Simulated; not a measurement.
# Ga_Al (0) in a 80-atom cell of Al2O3 (R-3c)

How does the lattice of Al2O3 (R-3c) respond to Ga_Al at charge 0, and which states lie at the filling edge? The model is a cell of 80 host atoms with 1 Al taken out and 1 Ga put in.

Main program and level: unnamed code; plane-wave PAW DFT, PBEsol; relaxation and single points of a defect supercell.

### Step 1. The starting structure

The cell holds 80 atoms: 31 Al, 1 Ga and 48 O. Its edges and angles: a = 10.278 Å, b = 10.278 Å, c = 10.278 Å, α = 55.3°, β = 55.3°, γ = 55.3°. It derives from Al2O3 (space group R-3c). Nearest the centre at fractional (0.426, 0.426, 0.426): Ga2 at 0.00 Å, O49 at 1.86 Å, O20 at 1.86 Å, O26 at 1.86 Å, O47 at 1.97 Å, O25 at 1.97 Å, O18 at 1.97 Å, Al1 at 2.66 Å.

Screening for the image-charge correction: ε∞ = (3.29, 3.29, 3.26), ε0 = (9.66, 9.66, 11.75), from a response run on this crystal (DFPT, PBEsol) at that run's own cell.

The cell's shortest repeat is 9.5 Å.

### Step 2. Relaxing the atoms, PBEsol

Each atom starts 0.05 Å or so off its site in a random direction: a symmetric start keeps its symmetry, and would miss off-centre moves and Jahn–Teller distortions. Forces are taken at one point at (¼, ¼, ¼).

Contents of q0.relax/input.yaml:

```yaml
crystal:
  lattice:
    - [4.77330533, 2.75586912, 8.67524507]
    - [-4.77330533, 2.75586912, 8.67524507]
    - [0.0, -5.51173823, 8.67524507]
  atoms:
    - { symbol: Al, position: [0.3239766, 0.3239766, 0.3239766] }
    - { symbol: Ga, position: [0.4260234, 0.4260234, 0.4260234] }
    - { symbol: Al, position: [0.0739766, 0.0739766, 0.0739766] }
    - { symbol: Al, position: [0.1760234, 0.1760234, 0.1760234] }
    - { symbol: O, position: [0.22208415, 0.02791585, 0.375] }
    - { symbol: O, position: [0.47208415, 0.125, 0.27791585] }
    - { symbol: O, position: [0.02791585, 0.375, 0.22208415] }
    - { symbol: O, position: [0.375, 0.22208415, 0.02791585] }
    - { symbol: O, position: [0.125, 0.27791585, 0.47208415] }
    - { symbol: O, position: [0.27791585, 0.47208415, 0.125] }
    - { symbol: Al, position: [0.3239766, 0.3239766, 0.8239766] }
    - { symbol: Al, position: [0.4260234, 0.4260234, 0.9260234] }
    - { symbol: Al, position: [0.0739766, 0.0739766, 0.5739766] }
    - { symbol: Al, position: [0.1760234, 0.1760234, 0.6760234] }
    - { symbol: O, position: [0.22208415, 0.02791585, 0.875] }
    - { symbol: O, position: [0.47208415, 0.125, 0.77791585] }
    - { symbol: O, position: [0.02791585, 0.375, 0.72208415] }
    - { symbol: O, position: [0.375, 0.22208415, 0.52791585] }
    - { symbol: O, position: [0.125, 0.27791585, 0.97208415] }
    - { symbol: O, position: [0.27791585, 0.47208415, 0.625] }
    - { symbol: Al, position: [0.3239766, 0.8239766, 0.3239766] }
    - { symbol: Al, position: [0.4260234, 0.9260234, 0.4260234] }
    - { symbol: Al, position: [0.0739766, 0.5739766, 0.0739766] }
    - { symbol: Al, position: [0.1760234, 0.6760234, 0.1760234] }
    - { symbol: O, position: [0.22208415, 0.52791585, 0.375] }
    - { symbol: O, position: [0.47208415, 0.625, 0.27791585] }
    - { symbol: O, position: [0.02791585, 0.875, 0.22208415] }
    - { symbol: O, position: [0.375, 0.72208415, 0.02791585] }
    - { symbol: O, position: [0.125, 0.77791585, 0.47208415] }
    - { symbol: O, position: [0.27791585, 0.97208415, 0.125] }
    - { symbol: Al, position: [0.3239766, 0.8239766, 0.8239766] }
    - { symbol: Al, position: [0.4260234, 0.9260234, 0.9260234] }
    - { symbol: Al, position: [0.0739766, 0.5739766, 0.5739766] }
    - { symbol: Al, position: [0.1760234, 0.6760234, 0.6760234] }
    - { symbol: O, position: [0.22208415, 0.52791585, 0.875] }
    - { symbol: O, position: [0.47208415, 0.625, 0.77791585] }
    - { symbol: O, position: [0.02791585, 0.875, 0.72208415] }
    - { symbol: O, position: [0.375, 0.72208415, 0.52791585] }
    - { symbol: O, position: [0.125, 0.77791585, 0.97208415] }
    - { symbol: O, position: [0.27791585, 0.97208415, 0.625] }
    - { symbol: Al, position: [0.8239766, 0.3239766, 0.3239766] }
    - { symbol: Al, position: [0.9260234, 0.4260234, 0.4260234] }
    - { symbol: Al, position: [0.5739766, 0.0739766, 0.0739766] }
    - { symbol: Al, position: [0.6760234, 0.1760234, 0.1760234] }
    - { symbol: O, position: [0.72208415, 0.02791585, 0.375] }
    - { symbol: O, position: [0.97208415, 0.125, 0.27791585] }
    - { symbol: O, position: [0.52791585, 0.375, 0.22208415] }
    - { symbol: O, position: [0.875, 0.22208415, 0.02791585] }
    - { symbol: O, position: [0.625, 0.27791585, 0.47208415] }
    - { symbol: O, position: [0.77791585, 0.47208415, 0.125] }
    - { symbol: Al, position: [0.8239766, 0.3239766, 0.8239766] }
    - { symbol: Al, position: [0.9260234, 0.4260234, 0.9260234] }
    - { symbol: Al, position: [0.5739766, 0.0739766, 0.5739766] }
    - { symbol: Al, position: [0.6760234, 0.1760234, 0.6760234] }
    - { symbol: O, position: [0.72208415, 0.02791585, 0.875] }
    - { symbol: O, position: [0.97208415, 0.125, 0.77791585] }
    - { symbol: O, position: [0.52791585, 0.375, 0.72208415] }
    - { symbol: O, position: [0.875, 0.22208415, 0.52791585] }
    - { symbol: O, position: [0.625, 0.27791585, 0.97208415] }
    - { symbol: O, position: [0.77791585, 0.47208415, 0.625] }
    - { symbol: Al, position: [0.8239766, 0.8239766, 0.3239766] }
    - { symbol: Al, position: [0.9260234, 0.9260234, 0.4260234] }
    - { symbol: Al, position: [0.5739766, 0.5739766, 0.0739766] }
    - { symbol: Al, position: [0.6760234, 0.6760234, 0.1760234] }
    - { symbol: O, position: [0.72208415, 0.52791585, 0.375] }
    - { symbol: O, position: [0.97208415, 0.625, 0.27791585] }
    - { symbol: O, position: [0.52791585, 0.875, 0.22208415] }
    - { symbol: O, position: [0.875, 0.72208415, 0.02791585] }
    - { symbol: O, position: [0.625, 0.77791585, 0.47208415] }
    - { symbol: O, position: [0.77791585, 0.97208415, 0.125] }
    - { symbol: Al, position: [0.8239766, 0.8239766, 0.8239766] }
    - { symbol: Al, position: [0.9260234, 0.9260234, 0.9260234] }
    - { symbol: Al, position: [0.5739766, 0.5739766, 0.5739766] }
    - { symbol: Al, position: [0.6760234, 0.6760234, 0.6760234] }
    - { symbol: O, position: [0.72208415, 0.52791585, 0.875] }
    - { symbol: O, position: [0.97208415, 0.625, 0.77791585] }
    - { symbol: O, position: [0.52791585, 0.875, 0.72208415] }
    - { symbol: O, position: [0.875, 0.72208415, 0.52791585] }
    - { symbol: O, position: [0.625, 0.77791585, 0.97208415] }
    - { symbol: O, position: [0.77791585, 0.97208415, 0.625] }
  host:
    repeats: [2, 2, 2]
    atoms:
      - { symbol: Al, position: [0.6479532, 0.6479532, 0.6479532] }
      - { symbol: Al, position: [0.8520468, 0.8520468, 0.8520468] }
      # ... 8 more atoms of the perfect host
basis:
  ecutwfc: 420
  xc_grid: 2
hamiltonian:
  xc: pbesol
  pseudopotentials: { kind: paw, paw: { folder: soft_1 }, xc_functional: pbe }
kpoints:
  mp_grid: { grid: [1, 1, 1], shift: [0.25, 0.25, 0.25] }
scf:
  occupations: { method: fixed }
  max_iter: 60
output:
  forces: true
  charged_corrections:
    epsilon: [3.29, 3.29, 3.26]
    static_epsilon: [9.66, 9.66, 11.75]
    defect_position: [0.426023, 0.426023, 0.426023]
relax:
  f_tol: 0.02
  max_steps: 80
  random_displacement: { amplitude: 0.05, seed: 9922 }
checkpoint:
  write: "../q0.relax.run"
  compress: false
  write_wavefunctions: true
  write_every: 100000
```

On the command line:

```console
$ dft run input.yaml --threads 4 --pin off --max-ram 7536MiB --backend cpu --events-out ev --progress --plain --runs-dir out
```

Numbers of over 12 decimals in the logs are rounded to 6 here.

The log of the run:

```text
[... repeated set-up lines and file paths are left out, and long positions are rounded to six places ...]
Engine: dft, x86_64-unknown-linux-gnu
Pseudopotentials: kind: paw
Pseudopotential: Al, paw, valence charge 3, recommended cutoff 420 eV (normal), soft_1/Al.paw
Pseudopotential: Ga, paw, valence charge 13, recommended cutoff 420 eV (normal), soft_1/Ga.paw
Pseudopotential: O, paw, valence charge 6, recommended cutoff 420 eV (normal), soft_1/O.paw
Functional definition: PBEsol
  exchange = pbesol_x
  correlation = pbesol_c
Crystal: 80 atoms, lattice volume = 684.717 Å³
Basis set: ecut = 420 eV, 13355 PW (Γ), exchange–correlation on 144×144×144 points (8 copies of the dense FFT grid, shifted against one another)
Bands: 277, of which v1, the nominal top of the filled ones, is band 197 counted from 1 (196 counted from 0)
Symmetry: 1 space group operations
k-points: 1
Non-local potential: Al, projectors of the file, l = 0: 2, l = 1: 2, l = 2: 1
Non-local potential: Ga, projectors of the file, l = 0: 2, l = 1: 2, l = 2: 3, l = 3: 1
Non-local potential: O, projectors of the file, l = 0: 2, l = 1: 2, l = 2: 1
PAW form: soft (Blöchl's): semilocal exchange-correlation on the pseudo side does not see the compensation charge
PAW frozen core: Al, regenerated for the run's functional, and the local potential with it (the file was generated under x = pbe(κ = 0.804, μ = 0.219515), c = pbe(β = 0.066725))
PAW frozen core: Ga, regenerated for the run's functional, and the local potential with it (the file was generated under x = pbe(κ = 0.804, μ = 0.219515), c = pbe(β = 0.066725))
PAW frozen core: O, regenerated for the run's functional, and the local potential with it (the file was generated under x = pbe(κ = 0.804, μ = 0.219515), c = pbe(β = 0.066725))
PAW one-centre angular grid: Al, 110 points (default); XC on 64 Gauss nodes
PAW one-centre angular grid: Ga, 590 points (default); XC on 64 Gauss nodes
PAW one-centre angular grid: O, 110 points (default); XC on 64 Gauss nodes
Initial density: superposition of atomic densities (chi_scale 0.1, normalization cell, long waves kept (reshape's long-wave potential 0.40 eV rms))
Initial wavefunctions: pseudopotential atomic-orbital guess
Functional: x = pbesol(κ = 0.804, μ = 0.123457), c = pbesol(β = 0.046)
SCF iter   1: F=—  HF=-47072.116740 eV  |F-HF|=—  |Δ(HF+E_count)|=         —  Δρ=1.20e-1  dr2=9.23e1  ethr=3.10e-3  ⟨swp⟩=5.0  Hψ=832  notcnv=0  defer=78
preconditioner: auto → Resta (q_TF=auto, 2.488 Å⁻¹)  ε∞=3.3  [insulator: Δε(μ)=6.212 eV  Ē_g=18.581 eV  n_scr=174 (ndim 8)  ℏωp=28.2 eV  f_vac=0.000  ε∞_Penn≈3.3]
SCF iter   2: F=—  HF=-47046.877957 eV  |F-HF|=—  |Δ(HF+E_count)|=    2.52e1  Δρ=4.32e-2  dr2=7.27e0  ethr=3.10e-3  ⟨swp⟩=3.0  Hψ=488  notcnv=0  defer=78
SCF iter   3: F=—  HF=-47044.987621 eV  |F-HF|=—  |Δ(HF+E_count)|=    1.89e0  Δρ=2.03e-2  dr2=1.80e0  ethr=1.85e-3  ⟨swp⟩=3.0  Hψ=354  notcnv=0  defer=78
SCF iter   4: F=—  HF=-47044.609874 eV  |F-HF|=—  |Δ(HF+E_count)|=   3.78e-1  Δρ=2.58e-3  dr2=2.47e-2  ethr=4.58e-4  ⟨swp⟩=3.0  Hψ=439  notcnv=0  defer=78
SCF iter   5: F=—  HF=-47044.621527 eV  |F-HF|=—  |Δ(HF+E_count)|=   1.17e-2  Δρ=1.67e-3  dr2=1.29e-2  ethr=6.26e-6  ⟨swp⟩=3.0  Hψ=400  notcnv=0  defer=78
SCF iter   6: F=—  HF=-47044.617692 eV  |F-HF|=—  |Δ(HF+E_count)|=   3.84e-3  Δρ=1.98e-4  dr2=2.41e-4  ethr=3.26e-6  ⟨swp⟩=2.0  Hψ=398  notcnv=0  defer=78
SCF iter   7: F=—  HF=-47044.618249 eV  |F-HF|=—  |Δ(HF+E_count)|=   5.57e-4  Δρ=9.42e-5  dr2=4.70e-5  ethr=6.12e-8  ⟨swp⟩=2.0  Hψ=426  notcnv=0  defer=78
SCF iter   8: F=-47044.618262 eV  HF=-47044.618269 eV  |F-HF|=7.09e-6  |Δ(HF+E_count)|=   2.03e-5  Δρ=3.96e-5  dr2=9.48e-6  ethr=2.54e-9  ⟨swp⟩=4.0  Hψ=824  notcnv=0
SCF 1 converged in 8 iterations: F = -47044.618262 eV  dr2 = 9.48e-6
  greatest PAW one-centre occupation: 0.998 electrons in one spin orbital (limit 2), on the Ga atom at site 1 (counted from 0), in its partial waves of l = 2
relax step   1: F+E_penalty+E_count = -47044.61826221 eV  Δ(F+E_penalty+E_count) = +0.000e0 eV  max|allowed force component| = 1.802e0 eV/Å  Δτ_max = 0.0000 Å  (8 SCF iters, dr2 threshold 1.00e-5 eV, accepted)
[... the SCF cycles and remarks between the steps are left out from here to the last step ...]
relax step   2: F+E_penalty+E_count = -47045.79192268 eV  Δ(F+E_penalty+E_count) = -1.174e0 eV  max|allowed force component| = 1.052e0 eV/Å  Δτ_max = 0.0462 Å  (5 SCF iters, dr2 threshold 1.00e-4 eV, accepted)
relax step   3: F+E_penalty+E_count = -47046.44171595 eV  Δ(F+E_penalty+E_count) = -6.498e-1 eV  max|allowed force component| = 5.671e-2 eV/Å  Δτ_max = 0.0629 Å  (5 SCF iters, dr2 threshold 6.91e-5 eV, accepted)
SCF iter   1: F=—  HF=-47046.443513 eV  |F-HF|=—  |Δ(HF+E_count)|=         —  Δρ=4.00e-4  dr2=9.82e-4  ethr=4.27e-6  ⟨swp⟩=5.0  Hψ=533  notcnv=0  defer=78
SCF iter   2: F=—  HF=-47046.443266 eV  |F-HF|=—  |Δ(HF+E_count)|=   2.47e-4  Δρ=1.98e-4  dr2=2.42e-4  ethr=2.49e-7  ⟨swp⟩=3.0  Hψ=434  notcnv=0  defer=78
SCF iter   3: F=—  HF=-47046.443197 eV  |F-HF|=—  |Δ(HF+E_count)|=   6.85e-5  Δρ=7.37e-5  dr2=2.74e-5  ethr=6.15e-8  ⟨swp⟩=2.0  Hψ=351  notcnv=0  defer=77
SCF iter   4: F=—  HF=-47046.443667 eV  |F-HF|=—  |Δ(HF+E_count)|=   4.69e-4  Δρ=1.91e-5  dr2=1.88e-6  ethr=6.96e-9  ⟨swp⟩=2.0  Hψ=377  notcnv=0  defer=75
SCF iter   5: F=—  HF=-47046.443666 eV  |F-HF|=—  |Δ(HF+E_count)|=   1.27e-7  Δρ=8.01e-6  dr2=3.12e-7  ethr=4.78e-10  ⟨swp⟩=2.0  Hψ=377  notcnv=0  defer=75
SCF iter   6: F=-47046.443666 eV  HF=-47046.443666 eV  |F-HF|=1.43e-9  |Δ(HF+E_count)|=   8.65e-8  Δρ=1.80e-6  dr2=1.49e-8  ethr=2.54e-11  ⟨swp⟩=4.0  Hψ=824  notcnv=0
SCF 4 converged in 6 iterations: F = -47046.443666 eV  dr2 = 1.49e-8
relax step   4: F+E_penalty+E_count = -47046.44366629 eV  Δ(F+E_penalty+E_count) = -1.950e-3 eV  max|allowed force component| = 1.145e-2 eV/Å  Δτ_max = 0.0063 Å  (6 SCF iters, accepted)
NSCF: frozen V_eff on 1 k-points
the band table was solved once a step of the walk had ended and its energy, with any forces and stress, was formed, with the checks that follow a solve (1426 applications of the Hamiltonian). They found nothing against the state; [...]
SCF converged after 6 iterations
Free energy (F): -47046.443666 eV
Harris-Foulkes:  -47046.443666 eV  (|F-HF|=1.43e-9)
Internal energy: -47046.443666 eV  (E = F + TS)
E sigma→0 (E₀):  -47046.443666 eV
Fermi energy:    7.573401 eV
--- Per-component energies (eV) ---
  E_band       = 443.751379
  E_kinetic    = 9179.741776
  E_local      = -17521.666607  (includes V_loc(G=0)·N_el)
  E_nonlocal   = 2733.541211
  E_hartree    = 7069.377965
  E_xc         = -4702.940618
  E_vxc        = -5438.236176  (∫ρ·V_xc dr)
  E_paw        = -23685.506455  (= ΣΔE_a)
  E_vpaw       = -2648.423395  (= ΣTr[D̂ρ^β])
  E_aug_tail   = 0.037832  (compensation charges beyond the density's cutoff)
  E_ewald      = -20122.178881
  E_core_change = 3.150110  (= ΣΔE_core)
  E_smearing   = -0.000000  (= −TS)
  E_closure    = -0.000000  (closes the sum)
  Σ components = -47046.443666   (vs F -47046.443666, Δ=0.00e0)
--- Forces (eV/Å), atoms counted from 1 ---
  atom   1  Al     0.00011587     0.00111946     0.00004364
  atom   2  Ga     0.00424720     0.00232103     0.00323576
  [... 15 atoms left out ...]
  atom  18  O      0.00310952    -0.01145354     0.00115406
  [... 1 atom left out ...]
  atom  20  O      0.00042180     0.00138644     0.00077428
  [... 4 atoms left out ...]
  atom  25  O     -0.01078376     0.00353551    -0.00073379
  atom  26  O      0.00007774    -0.00143959     0.00286780
  [... 20 atoms left out ...]
  atom  47  O      0.00439120     0.00677773     0.00241441
  [... 1 atom left out ...]
  atom  49  O     -0.00142749    -0.00143520     0.00327737
  [... 3 atoms left out ...]
  atom  53  Al    -0.00480842     0.00341141    -0.00438387
  [... 9 atoms left out ...]
  atom  63  Al    -0.00400747    -0.00612427    -0.00809691
  [... 17 atoms left out ...]
  max |Σ_I F_I| component: 1.14e-4 eV/Å
--- Band table (eV) ---
  k-point 0: bands = ["-11.4672", "-10.9449", "-10.5081", "-10.4770", [... 269 left out ...] "20.6444", "20.6967", "20.7364", "20.7609"]
--- Relaxed structure (4 steps of the walk, 4 accepted, 0 SCFs on fresh bases) ---
  F+E_penalty+E_count = -47046.44366629 eV   max|allowed force component| = 1.145e-2 eV/Å
  atoms:
    - { symbol: Al, position: [0.324788, 0.323985, 0.324769] }
    - { symbol: Ga, position: [0.428647, 0.427933, 0.428721] }
    [... 15 atoms left out ...]
    - { symbol: O, position: [0.376178, 0.216637, 0.528952] }
    [... 1 atom left out ...]
    - { symbol: O, position: [0.272263, 0.472230, 0.632510] }
    [... 4 atoms left out ...]
    - { symbol: O, position: [0.217391, 0.528186, 0.376203] }
    - { symbol: O, position: [0.473035, 0.631685, 0.272268] }
    [... 20 atoms left out ...]
    - { symbol: O, position: [0.528988, 0.375384, 0.217391] }
    [... 1 atom left out ...]
    - { symbol: O, position: [0.632478, 0.271500, 0.472999] }
    [... 3 atoms left out ...]
    - { symbol: Al, position: [0.575109, 0.071725, 0.574720] }
    [... 9 atoms left out ...]
    - { symbol: Al, position: [0.574756, 0.574311, 0.072503] }
    [... 17 atoms left out ...]
```

Elapsed: 31 s, on 4 threads of Intel Xeon Platinum 8175M at 2.50GHz (Skylake/Cascade Lake), shared host; peak memory 1.5 GiB.

The steps of the relaxation:

```
step  energy less that of the first step (eV)  largest force component (eV/Å)
   1                                   0.0000                          1.8018
   2                                  -1.1737                          1.0515
   3                                  -1.8235                          0.0567
   4                                  -1.8254                          0.0115
```

The atoms that moved most (Å, from the sites as typed, ahead of the random displacement, the mean shift of all atoms taken out):

```
atom      dx      dy      dz  length
 O20  -0.031  -0.054   0.015   0.065
 O26  -0.031   0.054   0.014   0.064
 O49   0.063   0.000   0.014   0.064
 Ga2   0.000   0.000   0.060   0.060
 O47   0.000   0.032  -0.031   0.045
 O25  -0.027  -0.017  -0.031   0.044
 O18   0.028  -0.015  -0.031   0.044
Al11   0.005  -0.018   0.010   0.021
```

The largest force component ends at 0.0115 eV/Å, within the tolerance of 0.02 eV/Å. The energy fell by 1.83 eV, counted from the randomly displaced start.

Neighbours of Ga2 at the end:

```
atom  distance (Å)
 O20         1.898
 O26         1.898
 O49         1.898
 O25         2.055
 O18         2.055
 O47         2.056
 Al1         2.705
Al33         2.824
Al53         2.824
Al63         2.824
```

[end of part 1 of 2]

[Logs are printed without paths, hosts, clocks, repeated set-up lines and the standing remarks that a program may print on its own settings, such as how far it seeks lower states.]

[Hosts, paths, dates, database ids (printed as entryN), source tags and the programs' standing remarks are cut or masked in the printed files.]

[A defect's name tells the site on which it was built; relaxed atoms can leave that site.]

[For some hosts the program warned that the k-mesh of the response run may be too coarse for force constants and the static dielectric constant; such warnings are not shown here.]
